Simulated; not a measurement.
## Collinear magnetic orders of Ti3Ga: cost of one run

PBEsol; plane-wave spin-polarised DFT, collinear, default PAW files, self-consistent single point. The cell holds 8 atoms.

This order needs a doubled cell of 8 atoms.

The input, input.yaml:

```yaml
crystal:
  lattice:
    - [0.0, 3.197742, 3.197742]
    - [6.395484, 0.0, 6.395484]
    - [6.395484, 3.197742, 3.197742]
  atoms:
    - { symbol: Ti, position: [0.75, 0.0, 0.75], spin: 1.0 }
    - { symbol: Ti, position: [0.75, 0.5, 0.75], spin: -1.0 }
    - { symbol: Ti, position: [0.0, 0.0, 0.0], spin: 1.0 }
    - { symbol: Ti, position: [0.0, 0.5, 0.0], spin: -1.0 }
    - { symbol: Ti, position: [0.25, 0.0, 0.25], spin: 1.0 }
    - { symbol: Ti, position: [0.25, 0.5, 0.25], spin: -1.0 }
    - { symbol: Ga, position: [0.5, 0.0, 0.5] }
    - { symbol: Ga, position: [0.5, 0.5, 0.5] }
magnetization:
  spin_polarized: true
kpoints:
  mp_grid: { grid: [10, 5, 10] }
hamiltonian:
  xc: pbesol
scf:
  occupations: { method: fermi_dirac, width: 0.1 }
  lower_state_search: "off"
checkpoint:
  write: ground.run
  compress: false
  write_wavefunctions: false
  write_every: 100000
```

Started as:

```
dft run input.yaml --threads 2 --pin off --max-ram 5120MiB --backend cpu --events-out ev --progress --plain --runs-dir out
```

The cutoff in use is 420 eV. For reference, a run of the same kind (4 atoms, 47 k-points, 32 bands, 1,243 plane waves and two spins; 18 SCF cycles) took 9.1 s and 0.43 GiB on the same hardware.

**Question.** How long does this run take on 2 threads of Arm Neoverse V2, shared host, and how much memory does it need?

A cutoff of 420 eV is a sphere of radius 10.5 Å⁻¹, so a cell of 131 Å³ holds about V·G³/6π² = 2,556 plane waves. Symmetry cuts the 10×5×10 mesh from 500 to 108 points. The run has 108 k-points, 63 bands, 2,541 plane waves and two spins. Taking the work of a cycle as k-points × spins × bands × plane waves, that is 9.2 times the reference, or 84 s at the reference's 18 cycles. The run needed 30 SCF cycles, which makes it about 2.3 min. One copy of the wavefunctions takes 0.52 GiB at 16 bytes a coefficient, against 0.056 GiB in the reference; grids, projectors and work arrays come on top. Measured: about 82 s, with a peak of 1.2 GiB. The run was quicker than this simple count says.

[Logs and program files are shortened in this print: banners, set-up blocks, solver, clock and traceback lines can be left out without a mark of their own.]

[Logs are printed without paths, hosts, clocks, repeated set-up lines and the standing remarks that a program may print on its own settings, such as how far it seeks lower states.]

[Hosts, paths, dates, database ids (printed as entryN), source tags and the programs' standing remarks are cut or masked in the printed files.]

[Where a cell is said to come from a database of computed structures, the database is the Materials Project.]
